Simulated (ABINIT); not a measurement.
CsCaH3 (Pm-3m), treated twice.

The structure is cubic, space group Pm-3m (No. 221). Conventional cell: a = 4.621 Å, b = 4.621 Å, c = 4.621 Å, α = 90.00°, β = 90.00°, γ = 90.00°. Nearest to Cs lie 12 H at 3.27 Å. Nearest to Ca lie 6 H at 2.31 Å. Nearest to H lie 2 Ca at 2.31 Å and 8 H at 3.27 Å and 4 Cs at 3.27 Å. Farther neighbours are not listed.

```
Cs Ca H
1.0
     4.62119    0.00000    0.00000
     0.00000    4.62119    0.00000
     0.00000    0.00000    4.62119
Cs Ca H
1 1 3
Direct
  0.00000 0.00000 0.00000
  0.50000 0.50000 0.50000
  0.50000 0.00000 0.50000
  0.00000 0.50000 0.50000
  0.50000 0.50000 0.00000
```

The cell and positions are those that the Materials Project relaxed with its own functionals (PBE, PBE+U or r2SCAN), kept fixed. Spin-orbit coupling is left out unless a run names it.

The first (ABINIT, G0W0 on LDA, norm-conserving files, 2×2×2 mesh, 51 bands, screening to 87.1 eV, Godby-Needs plasmon pole) moved the gap on the mesh from 2.81 eV to 5.05 eV.

Question: What gap does the second give (ABINIT, self-consistent COHSEX on LDA, norm-conserving files, 2×2×2 mesh, 51 bands, screening to 87.1 eV, static, carried to self-consistency)?

6.54 eV, that is +1.50 eV from the first. The static self-energy lacks the factor Z, and iterating it weakens the screening, so it overshoots.

The 2×2×2 mesh is coarse for this cell, which bears on the long-range parts of exchange and screening.

This is the ideal cubic cell; many perovskites, halides above all, are cubic only on average, and local tilts or off-centring can widen the gap.

Measured cost of this study's runs, whether or not they are used above (ABINIT, LDA, CsCaH3, 5 atoms, cutoff 31 Ha), all on 4 MPI ranks of Arm Neoverse V2, shared host:

| run | k-mesh | bands | screening cutoff | frequencies | runs | wall time |
| --- | --- | --- | --- | --- | --- | --- |
| SCF | 4×4×4 | – | – | – | 1 | 12 s |
| states at fixed density | 2×2×2 | 55 | – | – | 1 | 11 s |
| screening | 2×2×2 | 51 | 3.2 Ha | plasmon pole | 1 | 5 s |
| G0W0 self-energy | 2×2×2 | 51 | 3.2 Ha | plasmon pole | 1 | 3.9 s |
| self-consistent COHSEX self-energy, one cycle | 2×2×2 | 51 | 3.2 Ha | – | 4 | 7.5 to 7.9 s each |
| screening, one cycle | 2×2×2 | 51 | 3.2 Ha | – | 6 | 3.2 to 4.3 s each |

Each time is that of one step. Some steps read the files of earlier runs, which need not all be listed here.

[Paths, hosts, dates, memory and timing lines, banners, echoed tables and standing remarks are left out of the program output.]

[Logs are printed without paths, hosts, clocks, repeated set-up lines and the standing remarks that a program may print on its own settings, such as how far it seeks lower states.]

[Runs of the session that timed out or met a known fault of the program may be left out.]

[Hosts, paths, dates, database ids (printed as entryN), source tags and the programs' standing remarks are cut or masked in the printed files.]

[G0W0 gaps are taken among the corrected bands and points alone; a level outside them can change the order at an edge.]

[Where the unnamed code stands beside ABINIT at settings called matched, ABINIT's density can come from a denser mesh and the files from another edition; pairs whose starting gaps differed by over 0.03 eV were left out, so agreement reads better than it is.]
